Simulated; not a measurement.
# Angle-resolved view of the (100) face of CsCl-type RuSi (slab Ru6Si5), part 4 of 5

Aim: the bands that angle-resolved photoemission would see on the (100) face of CsCl-type RuSi (slab Ru6Si5), and the vacuum level.

DFT, PBEsol, plane-wave PAW, default files, scalar-relativistic.

So far, work function, upper face (eV): step 2 (relaxing the atoms) 4.52; step 3 (layer-resolved bands, DOS and potential) 4.49.

### Step 4. Core holes

System of this step: Si5Ru6. The cell holds 44 atoms: 24 Ru and 20 Si. Its edges and angles: a = 5.832 Å, b = 5.832 Å, c = 27.581 Å, α = 90.0°, β = 90.0°, γ = 90.0°. It derives from SiRu. How the cell was made: not stoichiometric; both faces alike. Regions: L1, 4 atoms (4 Ru); L2, 4 atoms (4 Si); L3, 4 atoms (4 Ru); mid, 4 atoms (4 Si); rest, 28 atoms (12 Si and 16 Ru). Vacuum lies along c.

XPS shifts tell sites apart. Each chosen atom gets a core hole in a self-consistent pass of its own, in a cell repeated 2×2×1 to part the hole from its images.

Contents of input.yaml:

```yaml
crystal:
  lattice:
    - [5.83224814, 0.0, 0.0]
    - [0.0, 5.83224814, 0.0]
    - [0.0, 0.0, 27.58062035]
  atoms:
    - { symbol: Ru_h, position: [0.5, 0.5, 0.7577498466] }
    - { symbol: Ru, position: [0.5, 1.0, 0.7577498466] }
    - { symbol: Ru, position: [1.0, 0.5, 0.7577498466] }
    - { symbol: Ru, position: [1.0, 1.0, 0.7577498466] }
    - { symbol: Si_h, position: [0.25, 0.25, 0.7134479593] }
    - { symbol: Si, position: [0.25, 0.75, 0.7134479593] }
    - { symbol: Si, position: [0.75, 0.25, 0.7134479593] }
    - { symbol: Si, position: [0.75, 0.75, 0.7134479593] }
    - { symbol: Ru_h, position: [0.5, 0.5, 0.6562301671] }
    - { symbol: Ru, position: [0.5, 1.0, 0.6562301671] }
    - { symbol: Ru, position: [1.0, 0.5, 0.6562301671] }
    - { symbol: Ru, position: [1.0, 1.0, 0.6562301671] }
    - { symbol: Si, position: [0.25, 0.25, 0.605730909] }
    - { symbol: Si, position: [0.25, 0.75, 0.605730909] }
    - { symbol: Si, position: [0.75, 0.25, 0.605730909] }
    - { symbol: Si, position: [0.75, 0.75, 0.605730909] }
    - { symbol: Ru, position: [0.5, 0.5, 0.552865455] }
    - { symbol: Ru, position: [0.5, 1.0, 0.552865455] }
    - { symbol: Ru, position: [1.0, 0.5, 0.552865455] }
    - { symbol: Ru, position: [1.0, 1.0, 0.552865455] }
    - { symbol: Si_h, position: [0.25, 0.25, 0.5] }
    - { symbol: Si, position: [0.25, 0.75, 0.5] }
    - { symbol: Si, position: [0.75, 0.25, 0.5] }
    - { symbol: Si, position: [0.75, 0.75, 0.5] }
    - { symbol: Ru, position: [0.5, 0.5, 0.447134545] }
    - { symbol: Ru, position: [0.5, 1.0, 0.447134545] }
    - { symbol: Ru, position: [1.0, 0.5, 0.447134545] }
    - { symbol: Ru, position: [1.0, 1.0, 0.447134545] }
    - { symbol: Si, position: [0.25, 0.25, 0.394269091] }
    - { symbol: Si, position: [0.25, 0.75, 0.394269091] }
    - { symbol: Si, position: [0.75, 0.25, 0.394269091] }
    - { symbol: Si, position: [0.75, 0.75, 0.394269091] }
    - { symbol: Ru, position: [0.5, 0.5, 0.3437698329] }
    - { symbol: Ru, position: [0.5, 1.0, 0.3437698329] }
    - { symbol: Ru, position: [1.0, 0.5, 0.3437698329] }
    - { symbol: Ru, position: [1.0, 1.0, 0.3437698329] }
    - { symbol: Si, position: [0.25, 0.25, 0.2865520407] }
    - { symbol: Si, position: [0.25, 0.75, 0.2865520407] }
    - { symbol: Si, position: [0.75, 0.25, 0.2865520407] }
    - { symbol: Si, position: [0.75, 0.75, 0.2865520407] }
    - { symbol: Ru, position: [0.5, 0.5, 0.2422501534] }
    - { symbol: Ru, position: [0.5, 1.0, 0.2422501534] }
    - { symbol: Ru, position: [1.0, 0.5, 0.2422501534] }
    - { symbol: Ru, position: [1.0, 1.0, 0.2422501534] }
kpoints:
  mp_grid: { grid: [6, 6, 1] }
scf:
  occupations: { method: fermi_dirac, width: 0.05 }
  n_extra_bands: 10
hamiltonian:
  xc: pbesol
  pseudopotentials: { kind: paw }
output:
  forces: true
  write_potential: true
  volumetric_format: []
  core_levels:
    shells: { Ru_h: "3d", Si_h: "2p" }
    counted_from: fermi_level
    add_spin: false
```

Launch:

```bash
$ dft run input.yaml --threads 4 --pin off --max-ram 14336MiB --backend cpu --events-out ev --progress --plain --runs-dir out
```

Numbers of over 12 decimals in the logs are rounded to 6 here.

The program printed:

```text
[...]
Crystal: 44 atoms, lattice volume = 938.158 Å³
Basis set: ecut = 420 eV, 18313 PW (Γ), exchange–correlation on 80×80×384 points (8 copies of the dense FFT grid, shifted against one another)
Bands: 242, of which v1, the nominal top of the filled ones, is band 232 counted from 1 (231 counted from 0)
Symmetry: 2 space group operations
[...]
k-points: 13 of 36 (time reversal used)
[...]
SCF iter   1: F=—  HF=-152042.087579 eV  |F-HF|=—  |Δ(HF+E_count)|=         —  Δρ=8.63e-3  dr2=1.95e0  ethr=1.77e-3  ⟨swp⟩=8.6  Hψ=16632  notcnv=0
[...]
SCF iter   9: F=-152041.943146 eV  HF=-152041.943146 eV  |F-HF|=1.16e-10  |Δ(HF+E_count)|=   2.95e-7  Δρ=1.05e-6  dr2=1.97e-8  ethr=2.16e-11  ⟨swp⟩=15.5  Hψ=29367  notcnv=0
SCF 1 converged in 9 iterations: F = -152041.943146 eV  dr2 = 1.97e-8
[...]
── core hole 1/4: 3d of Ru_h 0 ──
── 3d of Ru_h 0: 278.360 eV over the cell without the hole, in 11 iterations ──
── core hole 2/4: 2p of Si_h 4 ──
── 2p of Si_h 4: 99.216 eV over the cell without the hole, in 12 iterations ──
── core hole 3/4: 3d of Ru_h 8 ──
── 3d of Ru_h 8: 279.147 eV over the cell without the hole, in 12 iterations ──
── core hole 4/4: 2p of Si_h 20 ──
── 2p of Si_h 20: 99.824 eV over the cell without the hole, in 11 iterations ──
SCF converged after 9 iterations
Free energy (F): -152041.943146 eV
[...]
Internal energy: -152041.741522 eV  (E = F + TS)
E sigma→0 (E₀):  -152041.842334 eV
Entropy (-TS):   -0.201624 eV (-4.582 meV/atom)
Fermi energy:    9.605286 eV
[...]
--- Forces (eV/Å), atoms counted from 1 ---
  atom   1  Ru_h     0.00000008     0.00000008    -0.11524252
  atom   2  Ru       0.00000004    -0.00000006    -0.11524255
  atom   3  Ru      -0.00000006     0.00000004    -0.11524255
  atom   4  Ru      -0.00000006    -0.00000006    -0.11524257
  atom   5  Si_h    -0.00000004    -0.00000004     0.13672745
  atom   6  Si      -0.00000001     0.00000003     0.13672793
  atom   7  Si       0.00000003    -0.00000001     0.13672793
  atom   8  Si       0.00000002     0.00000002     0.13672831
  atom   9  Ru_h    -0.00000014    -0.00000014    -0.02214505
  atom  10  Ru      -0.00000011     0.00000016    -0.02214515
  atom  11  Ru       0.00000016    -0.00000011    -0.02214515
  atom  12  Ru       0.00000013     0.00000013    -0.02214531
  atom  13  Si      -0.00000009    -0.00000009     0.35004445
  atom  14  Si      -0.00000019     0.00000006     0.35004226
  atom  15  Si       0.00000006    -0.00000019     0.35004226
  atom  16  Si       0.00000017     0.00000017     0.35003997
  atom  17  Ru       0.00000232     0.00000232    -0.45354744
  atom  18  Ru       0.00000244    -0.00000233    -0.45354712
  atom  19  Ru      -0.00000233     0.00000244    -0.45354712
  atom  20  Ru      -0.00000245    -0.00000245    -0.45354688
  atom  21  Si_h     0.00000025     0.00000025     0.00000016
  atom  22  Si       0.00000010    -0.00000029     0.00000008
  atom  23  Si      -0.00000029     0.00000010     0.00000008
  atom  24  Si      -0.00000013    -0.00000013    -0.00000003
  atom  25  Ru       0.00000242     0.00000242     0.45354745
  atom  26  Ru       0.00000253    -0.00000243     0.45354713
  atom  27  Ru      -0.00000243     0.00000253     0.45354713
  atom  28  Ru      -0.00000255    -0.00000255     0.45354687
  atom  29  Si      -0.00000012    -0.00000012    -0.35004449
  atom  30  Si      -0.00000017     0.00000013    -0.35004219
  atom  31  Si       0.00000013    -0.00000017    -0.35004219
  atom  32  Si       0.00000019     0.00000019    -0.35003973
  atom  33  Ru      -0.00000016    -0.00000016     0.02214481
  atom  34  Ru      -0.00000015     0.00000017     0.02214499
  atom  35  Ru       0.00000017    -0.00000015     0.02214499
  atom  36  Ru       0.00000017     0.00000017     0.02214519
  atom  37  Si       0.00000005     0.00000005    -0.13672752
  atom  38  Si       0.00000003    -0.00000005    -0.13672801
  atom  39  Si      -0.00000005     0.00000003    -0.13672801
  atom  40  Si      -0.00000002    -0.00000002    -0.13672846
  atom  41  Ru       0.00000002     0.00000002     0.11524289
  atom  42  Ru       0.00000005    -0.00000006     0.11524282
  atom  43  Ru      -0.00000006     0.00000005     0.11524282
  atom  44  Ru      -0.00000008    -0.00000008     0.11524279
  max |Σ_I F_I| component: 7.10e-7 eV/Å
--- Band table (eV; the first three rows and the last of 13) ---
  k-point 0: bands = [... 228 lower, 9.7022, 9.8783, 9.9224, 9.9226, 10.4767, 10.4979, 10.5243, 10.5243, ... 6 higher]
  k-point 1: bands = [... 228 lower, 9.6002, 9.6830, 9.7739, 9.7756, 9.7922, 9.8229, 10.4326, 10.4588, ... 6 higher]
  k-point 2: bands = [... 228 lower, 9.5434, 9.6317, 9.6942, 9.7956, 9.8110, 10.0105, 10.0719, 10.0757, ... 6 higher]
  k-point 12: bands = [... 228 lower, 8.6025, 8.6025, 8.6025, 8.6025, 8.6555, 8.6555, 8.6555, 8.6555, ... 6 higher]
--- Core levels from the Fermi level (as output.core_levels.counted_from types it; a hole's nearest image at 5.8 Å) ---
  the holes have no spin, as output.core_levels.add_spin types it
  atom         alike  shell      binding/eV   shift/eV difference/eV images/eV   SCF
  Ru_h 0           1     3d         278.360     +0.000       278.360         –    11
  Si_h 4           1     2p          99.216     +0.000        99.216         –    12
  Ru_h 8           1     3d         279.147     +0.787       279.147         –    12
  Si_h 20          1     2p          99.824     +0.608        99.824         –    11
  the dataset of Ru_h with a 3d hole: scattering error 0.002 eV; free atom: scalar-relativistic, large and small components
  the two lines of Ru_h's 3d: 3d3/2 +2.497 eV and 3d5/2 -1.665 eV off its levels, 2 : 3 in strength
  the dataset of Si_h with a 2p hole: scattering error 0.000 eV (0.000 eV in the local channel); free atom: scalar-relativistic, large and small components
  the two lines of Si_h's 2p: 2p1/2 +0.408 eV and 2p3/2 -0.204 eV off its levels, 1 : 2 in strength
```

Run time: 17 min. Hardware: 4 threads of Arm Neoverse V1, shared host; peak memory 5.6 GiB; 65 min of CPU time.

Numbers from this step:

```yaml
free_energy: -152041.9431 eV
energy_at_zero_smearing: -152041.8423 eV
smearing_term_ts: 0.2016 eV
symmetry_operations: 2
```

Levels are total-energy differences with one electron taken from the core. The electron goes to the Fermi level, so the difference is a binding energy from E_F. The hole's nearest image is 5.8 Å away, and the holes carry no spin, so absolute levels are rough.

```
atom   region  shell  level (eV)  shift (eV)     j lines (eV)  doubts
 Ru1  layer 1     3d      278.36       -0.79  280.86 / 276.70       -
 Si5  layer 2     2p       99.22       -0.61    99.62 / 99.01       -
 Ru9  layer 3     3d      279.15       +0.00  281.64 / 277.48       -
Si21   middle     2p       99.82       +0.00   100.23 / 99.62       -
```

Levels of p, d and f shells are means over their two j lines, weighted by degeneracy; the splitting comes from the atom's own solve. Shifts count from the last listed atom of each element.

The Ru 3d lines of the listed atoms alone (other atoms of the cell aren't counted), as Gaussians 0.3 eV wide, no depth weighting. The intensity by Ru 3d level; read off at these points:

Ru 3d level (eV), intensity (%) and a bar:
```
   276.00          0 
   276.20          0 
   276.40          7 ##
   276.60         75 #######################
   276.69        100 ##############################
   276.80         71 #####################
   277.00          6 ##
   277.20          9 ###
   277.40         81 ########################
   277.49        100 ##############################
   277.60         65 ####################
   277.80          5 #
   278.00          0 
   278.20          0 
   278.40          0 
   278.60          0 
   278.80          0 
   279.00          0 
   279.20          0 
   279.40          0 
   279.60          0 
   279.80          0 
   280.00          0 
   280.20          0 
   280.40          0 
   280.60          9 ###
   280.80         60 ##################
   280.85         67 ####################
   281.00         36 ###########
   281.20          2 #
   281.40         11 ###
   281.60         62 ###################
   281.65         66 ####################
   281.80         32 ##########
   282.00          1 
   282.20          0
```

The intensity has structure finer than the step of the table below, so its rows give means over 0.2 eV, whole bins alone (the curve runs from 97.5 to 102 eV). Peaks (eV: height): 99.01: 66.8, 99.61: 100, 100.23: 33.4.

The Si 2p lines of the listed atoms alone (other atoms of the cell aren't counted), as Gaussians 0.3 eV wide, no depth weighting. Table of intensity by Si 2p level; means over each step:

```
Si 2p level (eV)  intensity (%)
            98.4        0.00318
            98.6          0.772
            98.8           19.5
            99.0           60.2
            99.2           25.9
            99.4           27.6
            99.6           89.5
            99.8           41.1
           100.0           10.1
           100.2           29.4
           100.4           15.0
           100.6          0.962
           100.8        0.00685
```

(Continued in part 5 of 5.)

[Logs are printed without paths, hosts, clocks, repeated set-up lines and the standing remarks that a program may print on its own settings, such as how far it seeks lower states.]

[Hosts, paths, dates, database ids (printed as entryN), source tags and the programs' standing remarks are cut or masked in the printed files.]

[Maps of the electrostatic potential energy from the program leave out the sawtooth potential of an applied field or a dipole correction, so their vacuum need not be flat; work functions include it.]
